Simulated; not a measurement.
## Muon sites in BPO4: cost of one run

DFT, PBE, plane-wave PAW, PAW set soft_2, no spin, scalar-relativistic. The cell holds 25 atoms.

The database entry behind the starting cell is an old determination (1934), so it need not match the best structure at ambient conditions.

input.yaml reads:

```yaml
crystal:
  lattice:
    - [-4.332, 4.332, 0.0]
    - [4.332, 4.332, 0.0]
    - [4.332, 0.0, -6.64]
  atoms:
    - { symbol: P, position: [0.0, 0.0, 0.0] }
    - { symbol: P, position: [0.25, 0.25, 0.5] }
[... 2 atom lines left out ...]
    - { symbol: O, position: [0.7645, 0.3735, 0.131] }
[... 4 atom lines left out ...]
    - { symbol: O, position: [0.8735, 0.8665, 0.869] }
[... 3 atom lines left out ...]
    - { symbol: O, position: [0.3665, 0.4955, 0.131] }
[... 10 atom lines left out ...]
    - { symbol: H, position: [-0.0008, 0.50773, 0.00301] }
total_charge: 1
kpoints:
  mp_grid: { grid: [2, 2, 2] }
scf:
  lower_state_search: "off"
  occupations: { method: fermi_dirac, width: 0.02 }
hamiltonian:
  xc: pbe
output:
  efg:
    contact_densities: true
    quadrupole_moments_barn: { O: -0.02558, B: 0.04059 }
  forces: true
# [... lines on directions and stored grids left out ...]
relax:
  f_tol: 0.03
  max_steps: 35
```

The run is started by

```console
$ dft run input.yaml --threads 2 --pin off --max-ram 5120MiB --backend cpu --events-out ev --progress --plain --runs-dir out
```

The cutoff in use is 420 eV. For reference, a run of the same kind (25 atoms, 8 k-points, 90 bands, 4,879 plane waves and two spins; 28 SCF cycles) took 54 s and 0.79 GiB on the same hardware.

**Question.** How long does this run take on 2 threads of Arm Neoverse V2, shared host, and how much memory does it need?

A cutoff of 420 eV is a sphere of radius 10.5 Å⁻¹, so a cell of 249 Å³ holds about V·G³/6π² = 4,870 plane waves. At two electrons a band, the 128 electrons need 64 bands, and 25 more are carried. The run has 8 k-points, 89 bands and 4,879 plane waves. Taking the work of a cycle as k-points × spins × bands × plane waves, that is 0.49 times the reference, or 27 s at the reference's 28 cycles. The run needed 86 SCF cycles over 15 ionic steps, which makes it about 82 s. One copy of the wavefunctions takes 0.052 GiB at 16 bytes a coefficient, against 0.1 GiB in the reference; grids, projectors and work arrays come on top. Measured: about 79 s, with a peak of 0.65 GiB. The estimate holds within 25 %.

[Logs are printed without paths, hosts, clocks, repeated set-up lines and the standing remarks that a program may print on its own settings, such as how far it seeks lower states.]

[Hosts, paths, dates, database ids (printed as entryN), source tags and the programs' standing remarks are cut or masked in the printed files.]
